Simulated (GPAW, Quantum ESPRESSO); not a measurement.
## O K-edge XANES of Ca3GeO (Pm-3m)

Aim: the O K edge of Ca3GeO (Pm-3m) by two routes, a Lanczos recursion (XSpectra) and a sum over empty bands (GPAW), to see which features are robust.

Program: Quantum ESPRESSO 7.5. Level of theory: core-hole supercells, plane-wave PAW LDA (first program; GPAW 26.7.0 follows as the second). Results are calculated unless marked as measured.

Most raw output is cut from this account.

### 1. The structure

The structure is cubic, space group Pm-3m (No. 221). The conventional cell has a = 4.728 Å, b = 4.728 Å, c = 4.728 Å, α = 90.00°, β = 90.00°, γ = 90.00°. Nearest to Ge lie 12 Ca at 3.34 Å. Nearest to Ca lie 2 O at 2.36 Å. Nearest to O lie 6 Ca at 2.36 Å. Farther neighbours and most contacts between anions are not listed.

Coordinates:

```cif
data_structure
_symmetry_space_group_name_H-M 'P 1'
_symmetry_Int_Tables_number 1
_cell_length_a 4.7280
_cell_length_b 4.7280
_cell_length_c 4.7280
_cell_angle_alpha 90.000
_cell_angle_beta 90.000
_cell_angle_gamma 90.000
_cell_volume 105.69
loop_
_atom_site_label
_atom_site_type_symbol
_atom_site_fract_x
_atom_site_fract_y
_atom_site_fract_z
_atom_site_occupancy
Ge1 Ge 0.00000 0.00000 0.00000 1
Ca2 Ca 0.50000 0.00000 0.50000 1
Ca3 Ca 0.00000 0.50000 0.50000 1
Ca4 Ca 0.50000 0.50000 0.00000 1
O5 O 0.50000 0.50000 0.50000 1
```

### 2. Ground state of the crystal (Quantum ESPRESSO)

The ground state comes first: it tells whether the system has a gap, which decides how the excited electron is treated.

Input file scf.in:

```
&control
   calculation='scf', prefix='x', pseudo_dir='../pp', outdir='tmp', tprnfor=.true.
/
&system
   ibrav=0, nat=5, ntyp=3, nbnd=24
   ecutwfc=50, ecutrho=360
   occupations='smearing', smearing='mv', degauss=0.015
/
&electrons
   conv_thr=5.0e-08, electron_maxstep=120
   mixing_beta=0.5
/
ATOMIC_SPECIES
Ge 1.0 Ge.lda-n-kjpaw.UPF
Ca 1.0 Ca.lda-spn-kjpaw.UPF
O3 1.0 O.lda-n-kjpaw.UPF
CELL_PARAMETERS angstrom
  4.72800000 0.00000000 0.00000000
  0.00000000 4.72800000 0.00000000
  0.00000000 0.00000000 4.72800000
ATOMIC_POSITIONS crystal
Ge   0.00000000 0.00000000 0.00000000
Ca   0.50000000 0.00000000 0.50000000
Ca   0.00000000 0.50000000 0.50000000
Ca   0.50000000 0.50000000 0.00000000
O3   0.50000000 0.50000000 0.50000000
K_POINTS automatic
6 6 6 0 0 0
```

Input file Ge.lda-n-kjpaw.ld1.in:

```
&input
   title='Ge', zed=32., rel=1, iswitch=3, dft='PZ',
   config='[Ar] 4s2 4p2 3d10 4d-1'
/
&inputp
   file_pseudopw='Ge.lda-n-kjpaw.UPF', author='',
   lpaw=.true.,
   pseudotype=3,
   lloc=2,
   which_augfun='PSQ',
   rmatch_augfun_nc=.true.,
   nlcc=.true.,
   new_core_ps=.true.,
   rcore=1.8,
   tm=.true.,
   lgipaw_reconstruction=.true., use_paw_as_gipaw=.true.
/
5
4S  1  0  2.00  0.00  1.50  1.70  0.0
4S  1  0  0.00  0.30  1.50  1.70  0.0
4P  2  1  2.00  0.00  1.50  2.00  0.0
4P  2  1  0.00  0.30  1.50  2.00  0.0
4D  3  2 -2.00  0.50  2.20  2.20  0.0
```

Input file Ca.lda-spn-kjpaw.ld1.in:

```
&input
   title='Ca', zed=20., rel=1, iswitch=3, dft='PZ',
   config='[Ar] 4s2 4p0 3d-1'
/
&inputp
   file_pseudopw='Ca.lda-spn-kjpaw.UPF', author='',
   lpaw=.true.,
   pseudotype=3,
   lloc=-1,
   rcloc=1.5,
   which_augfun='PSQ',
   rmatch_augfun_nc=.true.,
   nlcc=.true.,
   new_core_ps=.true.,
   rcore=1.0,
   tm=.true.,
   lgipaw_reconstruction=.true., use_paw_as_gipaw=.true.
/
6
3S  1  0  2.00  0.00  1.20  1.30  0.0
4S  2  0  2.00  0.00  1.20  1.30  0.0
3P  2  1  6.00  0.00  1.40  1.60  0.0
4P  3  1  0.00  0.00  1.40  1.60  0.0
3D  3  2  0.00  0.05  1.20  1.70  0.0
3D  3  2  0.00  1.00  1.20  1.70  0.0
```

Input file O.lda-n-kjpaw.ld1.in:

```
&input
   title='O', zed=8., rel=1, iswitch=3, dft='PZ',
   config='[He] 2s2 2p4'
/
&inputp
   file_pseudopw='O.lda-n-kjpaw.UPF', author='',
   lpaw=.true.,
   pseudotype=3,
   lloc=-1,
   rcloc=1.1,
   which_augfun='PSQ',
   rmatch_augfun_nc=.true.,
   nlcc=.true.,
   new_core_ps=.true.,
   rcore=0.7,
   tm=.true.,
   lgipaw_reconstruction=.true., use_paw_as_gipaw=.true.
/
4
2S  1  0  2.00  0.00  1.00  1.30  0.0
2S  1  0  0.00  1.00  1.00  1.30  0.0
2P  2  1  4.00  0.00  0.90  1.35  0.0
2P  2  1  0.00  0.05  0.90  1.35  0.0
```

The run is started by

```
$ OMP_NUM_THREADS=1 mpirun --oversubscribe --bind-to none -np 4 pw.x -nk 4 -in scf.in > scf.out
```

Wall time 18 s (4 MPI ranks of Arm Neoverse V2, shared host); peak memory 0.16 GiB.

Absorbing atoms carry a label of their own (element plus a letter or digit), as the spectrum program needs them as separate species.

The mesh shows no gap, so the system is treated as a metal and the core electron is put at the Fermi level (neutral cell).

### 3. Spectrum without a core hole, O atom 5 (Quantum ESPRESSO)

Without a hole the spectrum is the empty density of states of the right symmetry on the absorber, weighted by matrix elements. It needs only the small cell and serves as the baseline.

The absorber has 6 Ca at 2.36 Å (octahedral, site symmetry m-3m).

Input file xspectra.in:

```
&input_xspectra
   calculation='xanes_dipole', edge='K'
   prefix='x', outdir='tmp', xiabs=3, xe0=8.2837
   xonly_plot=.false., x_save_file='xanes.sav'
   xniter=3000, xcheck_conv=20, xerror=0.005
   xcoordcrys=.false., xepsilon(1)=1, xepsilon(2)=0, xepsilon(3)=0
/
&plot
   xnepoint=413, xemin=-10, xemax=45, terminator=.true., cut_occ_states=.true.
   xgamma=0.4
/
&pseudos
   filecore='../O.wfc'
/
&cut_occ
   cut_desmooth=0.1, cut_stepl=0.05, cut_stepu=0.05, cut_ierror=1e-5
/
6 6 6 0 0 0
```

The run is started by

```
$ OMP_NUM_THREADS=1 mpirun --oversubscribe --bind-to none -np 4 xspectra.x -nk 4 -in xspectra.in > xspectra.out
```

The job ended after 58 s (4 MPI ranks; peak memory 0.13 GiB).

The O K spectrum, O atom 5, no core hole (energy from the energy zero of the input (xe0, at the border of filled and empty states); intensity scaled to a mean of 1 over the first 20 eV; the points at xe0, where the cut of filled states can leave a spike, are interpolated):

```
E (eV)  intensity
  -2.0       0.05
  -1.4       0.07
  -0.8       0.09
  -0.2       0.15
   0.4       0.26
   1.0       0.67
   1.6       1.26
   2.2       1.29
   2.8       1.06
   3.4       1.17
   4.0       0.98
   4.6       1.47
   5.2       2.27
   5.8       2.63
   6.4       2.01
   7.0       1.32
   7.6       1.45
   8.2       1.77
   8.8       1.01
   9.4       0.55
  10.0       0.50
  10.6       0.56
  11.2       0.48
  11.8       0.55
  12.4       0.63
  13.0       0.71
  13.6       0.70
  14.2       0.91
  14.8       1.01
  15.4       0.95
  16.0       0.90
  16.6       0.75
  17.2       0.63
  17.8       0.56
  18.4       0.73
  19.0       0.86
  19.6       0.67
  20.2       0.59
  20.8       0.72
  21.4       0.92
  22.0       1.12
  22.6       0.90
  23.2       0.68
  23.8       0.76
  24.4       1.10
  25.0       0.97
  25.6       0.94
  26.2       0.78
  26.8       0.66
  27.4       0.75
  28.0       0.81
  28.6       0.81
  29.2       0.79
  29.8       0.63
  30.4       0.73
  31.0       0.76
  31.6       0.67
```

Main maxima below 24 eV (height): 2.0 eV (1.32), 3.2 eV (1.20), 5.6 eV (2.66), 8.2 eV (1.79), 14.7 eV (1.02) and 22.0 eV (1.12). A K edge sees empty p states on the absorber.

### 4. Another broadening

The final state's lifetime shortens with energy, so measured features broaden above the edge; the saved Lanczos coefficients are redrawn with a width that grows.

Input file xspectra_plot.in:

```
&input_xspectra
   calculation='xanes_dipole', edge='K'
   prefix='x', outdir='tmp', xiabs=3, xe0=8.2837
   xonly_plot=.true., x_save_file='xanes.sav'
   xniter=3000, xcheck_conv=20, xerror=0.005
   xcoordcrys=.false., xepsilon(1)=1, xepsilon(2)=0, xepsilon(3)=0
/
&plot
   xnepoint=413, xemin=-10, xemax=45, terminator=.true., cut_occ_states=.true.
   gamma_mode='variable', gamma_energy(1)=4, gamma_energy(2)=25, gamma_value(1)=0.3, gamma_value(2)=2.5
/
&pseudos
   filecore='../O.wfc'
/
&cut_occ
   cut_desmooth=0.1, cut_stepl=0.05, cut_stepu=0.05, cut_ierror=1e-5
/
6 6 6 0 0 0
```

The run is started by

```
$ OMP_NUM_THREADS=1 xspectra.x -in xspectra_plot.in > xspectra_plot.out
```

The job ended after 2.4 s (1 MPI rank; peak memory 0.04 GiB).

With a Lorentzian half width 0.3 eV up to 4 eV, rising linearly to 2.5 eV at 25 eV, the maxima are 1.9 eV (1.40), 3.2 eV (1.28), 5.6 eV (2.53), 7.9 eV (1.48), 15.0 eV (0.83) and 22.4 eV (0.80).

### 5. Reference energy of the supercell (Quantum ESPRESSO)

The photon energy needs a difference of total energies, so the cell and mesh of the coming hole run are first run without a hole.

Input file scf.in:

```
&control
   calculation='scf', prefix='x', pseudo_dir='../pp', outdir='tmp', tprnfor=.true.
/
&system
   ibrav=0, nat=10, ntyp=3, nbnd=49
   ecutwfc=50, ecutrho=360
   occupations='smearing', smearing='mv', degauss=0.015
/
&electrons
   conv_thr=1.0e-07, electron_maxstep=120
   mixing_beta=0.5
/
ATOMIC_SPECIES
Ge 1.0 Ge.lda-n-kjpaw.UPF
Ca 1.0 Ca.lda-spn-kjpaw.UPF
O 1.0 O.lda-n-kjpaw.UPF
CELL_PARAMETERS angstrom
  4.72800000 0.00000000 4.72800000
  0.00000000 4.72800000 4.72800000
  -4.72800000 0.00000000 4.72800000
ATOMIC_POSITIONS crystal
Ge   0.00000000 0.00000000 0.00000000
Ge   0.50000000 0.00000000 0.50000000
Ca   0.50000000 0.00000000 0.00000000
Ca   0.00000000 0.00000000 0.50000000
Ca   0.00000000 0.50000000 0.00000000
Ca   0.50000000 0.50000000 0.50000000
Ca   0.00000000 0.50000000 0.50000000
Ca   0.50000000 0.50000000 0.00000000
O    0.25000000 0.50000000 0.75000000
O    0.75000000 0.50000000 0.25000000
K_POINTS automatic
5 5 5 0 0 0
```

The run is started by

```
$ OMP_NUM_THREADS=1 mpirun --oversubscribe --bind-to none -np 4 pw.x -nk 4 -in scf.in > scf.out
```

Run time: 50 s. Hardware: 4 MPI ranks; peak memory 0.31 GiB; 3.3 min of CPU time.

Reference energy: -228980.601 eV with the cores included.

### 6. The atom with a core hole (Quantum ESPRESSO)

The final state has one core electron fewer, so a PAW data set is made for an atom with that hole.

Input file O.lda-n-kjpaw-1sch.ld1.in:

```
&input
   title='O', zed=8., rel=1, iswitch=3, dft='PZ',
   config='1s1 2s2 2p5'
/
&inputp
   file_pseudopw='O.lda-n-kjpaw-1sch.UPF', author='',
   lpaw=.true.,
   pseudotype=3,
   lloc=-1,
   rcloc=1.1,
   which_augfun='PSQ',
   rmatch_augfun_nc=.true.,
   nlcc=.true.,
   new_core_ps=.true.,
   rcore=0.7,
   tm=.true.,
   zval=7,
   lgipaw_reconstruction=.true., use_paw_as_gipaw=.true.
/
4
2S  1  0  2.00  0.00  1.00  1.30  0.0
2S  1  0  0.00  1.00  1.00  1.30  0.0
2P  2  1  5.00  0.00  0.90  1.35  0.0
2P  2  1  0.00  0.05  0.90  1.35  0.0
```

The run is started by

```
$ ld1.x < O.lda-n-kjpaw-1sch.ld1.in > O.lda-n-kjpaw-1sch.ld1.out
```

It took 0.62 s on 1 MPI rank; peak memory 0.12 GiB.

Removing the core electron and adding it to the valence shell costs the free atom 530.6 eV.

### 7. Supercell with XCH, O atom 5 (Quantum ESPRESSO)

The holes are 6.7 Å apart. The excited electron is kept in the cell, where it fills the lowest empty states and screens the hole.

Edit scf.in of step 5 so:

```diff
@@ -4,3 +4,3 @@
 &system
-   ibrav=0, nat=10, ntyp=3, nbnd=49
+   ibrav=0, nat=10, ntyp=4, nbnd=50
    ecutwfc=50, ecutrho=360
@@ -15,2 +15,3 @@
 Ca 1.0 Ca.lda-spn-kjpaw.UPF
+O0 1.0 O.lda-n-kjpaw-1sch.UPF
 O 1.0 O.lda-n-kjpaw.UPF
@@ -29,3 +30,3 @@
 Ca   0.50000000 0.50000000 0.00000000
-O    0.25000000 0.50000000 0.75000000
+O0   0.25000000 0.50000000 0.75000000
 O    0.75000000 0.50000000 0.25000000
```

The run is started by

```
$ OMP_NUM_THREADS=1 mpirun --oversubscribe --bind-to none -np 4 pw.x -nk 4 -in scf.in > scf.out
```

Wall time 50 s (4 MPI ranks); peak memory 0.32 GiB; 3.3 min of CPU time.

Energy with the hole: -228445.448 eV, cores included.

### 8. Spectrum with XCH, O atom 5 (Quantum ESPRESSO)

The Lanczos recursion gives the spectrum without computing empty bands; each polarisation needs a run of its own on the full k mesh. xe0 is set between filled and empty states, and states below it are cut, here at the Fermi level, which holds the excited electron. The file of filecore holds the core orbital, taken from the hole-free data set.

Edit xspectra.in of step 3 so:

```diff
@@ -2,3 +2,3 @@
    calculation='xanes_dipole', edge='K'
-   prefix='x', outdir='tmp', xiabs=3, xe0=8.2837
+   prefix='x', outdir='tmp', xiabs=3, xe0=9.0934
    xonly_plot=.false., x_save_file='xanes.sav'
```

The run is started by

```
$ OMP_NUM_THREADS=1 mpirun --oversubscribe --bind-to none -np 4 xspectra.x -nk 4 -in xspectra.in > xspectra.out
```

The job ended after 3.1 min (4 MPI ranks; peak memory 0.24 GiB).

The O K spectrum, O atom 5, excited-electron core hole (neutral cell) (energy from the energy zero of the input (xe0, at the border of filled and empty states); intensity scaled to a mean of 1 over the first 20 eV; the points at xe0, where the cut of filled states can leave a spike, are interpolated):

```
E (eV)  intensity
  -2.0       0.09
  -1.4       0.13
  -0.8       0.23
  -0.2       0.63
   0.4       1.41
   1.0       1.66
   1.6       1.41
   2.2       1.22
   2.8       1.13
   3.4       1.77
   4.0       2.50
   4.6       2.08
   5.2       1.65
   5.8       0.85
   6.4       0.95
   7.0       1.27
   7.6       0.78
   8.2       0.46
   8.8       0.37
   9.4       0.43
  10.0       0.54
  10.6       0.54
  11.2       0.67
  11.8       0.71
  12.4       0.72
  13.0       0.88
  13.6       1.07
  14.2       1.00
  14.8       0.93
  15.4       0.90
  16.0       0.74
  16.6       0.71
  17.2       0.70
  17.8       0.83
  18.4       0.68
  19.0       0.66
  19.6       0.78
  20.2       1.13
  20.8       1.29
  21.4       0.94
  22.0       0.83
  22.6       0.90
  23.2       1.16
  23.8       1.00
  24.4       0.88
  25.0       0.68
  25.6       0.68
  26.2       0.76
  26.8       0.82
  27.4       0.78
  28.0       0.78
  28.6       0.71
  29.2       0.69
  29.8       0.70
  30.4       0.70
  31.0       0.79
  31.6       0.78
```

Main maxima below 24 eV (height): 0.8 eV (1.69), 3.9 eV (2.51), 7.0 eV (1.28), 13.8 eV (1.09), 20.6 eV (1.33) and 23.1 eV (1.16). 

The total-energy difference is 535.15 eV. One term is added: -8.83 eV, since the hole is spin-paired here and a spin-polarised one costs that much less in the free atom (computed apart). The photon energy is then 526.32 eV. The functional leaves an error in such absolute values: in the free atom LDA prices this hole 4.1 eV below PBE (computed apart), and PBE is itself good to a few eV.

### 9. Another broadening

Edit xspectra_plot.in of step 4 so:

```diff
@@ -2,3 +2,3 @@
    calculation='xanes_dipole', edge='K'
-   prefix='x', outdir='tmp', xiabs=3, xe0=8.2837
+   prefix='x', outdir='tmp', xiabs=3, xe0=9.0934
    xonly_plot=.true., x_save_file='xanes.sav'
```

The run is started by

```
$ OMP_NUM_THREADS=1 xspectra.x -in xspectra_plot.in > xspectra_plot.out
```

It took 2.7 s on 1 MPI rank; peak memory 0.05 GiB.

With a Lorentzian half width 0.3 eV up to 4 eV, rising linearly to 2.5 eV at 25 eV, the maxima are 0.7 eV (1.79), 3.9 eV (2.73), 6.8 eV (1.11), 13.9 eV (0.86) and 21.0 eV (0.86).

### 10. The field without a hole (GPAW)

The second program starts from its own ground state, on the same cell and functional.

Input file scf.py:

```python
import numpy as np
from ase import Atoms
from ase.parallel import parprint, paropen
from gpaw import GPAW, PW, FermiDirac, Mixer, MixerDif, setup_paths
from gpaw.test import gen
setup_paths.insert(0, '.')
gen('O', name='nch1s', xcname='LDA', corehole=(1, 0, 0), write_xml=True)
from gpaw.mpi import world
world.barrier()

atoms = Atoms('GeCa3O',
    cell=[[4.728, 0, 0],
     [0, 4.728, 0],
     [0, 0, 4.728]],
    scaled_positions=[[0, 0, 0],
     [0.5, 0, 0.5],
     [0, 0.5, 0.5],
     [0.5, 0.5, 0],
     [0.5, 0.5, 0.5]],
    pbc=True)
atoms.calc = calc = GPAW(legacy_gpaw=True, mode=PW(500, force_complex_dtype=True), xc='LDA', setups={4: 'nch1s'},
    kpts={'size': (5, 5, 5), 'gamma': True}, occupations=FermiDirac(0.05),
    charge=0, mixer=Mixer(0.1, 5, 50), maxiter=150,
    convergence={'density': 0.0001, 'eigenstates': 1e-6}, txt='scf.txt')
energy = atoms.get_potential_energy() + calc.get_reference_energy()
ef = calc.get_fermi_level()
out = dict(energy=energy, fermi=ef, forces=atoms.get_forces().tolist())
parprint(f'all-electron energy {energy:.4f} eV, Fermi level {ef:.4f} eV')
ev = np.array([[calc.get_eigenvalues(k, s) for k in range(len(calc.get_ibz_k_points()))] for s in range(calc.get_number_of_spins())])
out['homo'], out['lumo'], out['counts'] = ev[ev < ef].max(), ev[ev > ef].min(), sorted(set((ev < ef).sum((0, 2)).tolist()))
out['filled'] = (ev[:, 0] < ef).sum(1).tolist()
import json
with paropen('out.json', 'w') as f:
    json.dump(out, f)
```

The run is started by

```
$ OMP_NUM_THREADS=1 mpirun -n 4 gpaw python scf.py
```

The mesh shows no gap, so the system is treated as a metal and the core electron is put at the Fermi level (neutral cell).

[end of part 1 of 2]

[Logs are printed without paths, hosts, clocks, repeated set-up lines and the standing remarks that a program may print on its own settings, such as how far it seeks lower states.]

[Hosts, paths, dates, database ids (printed as entryN), source tags and the programs' standing remarks are cut or masked in the printed files.]

[Lists of maxima count a maximum above −3 eV only where it reaches 4 % of the highest in the window and stands out from its surroundings by 2 % of it (1.5 % where it reaches 55 %); shoulders and weaker maxima are passed over, and of the rest the first, up to two pre-edge ones and the few strongest are named.]
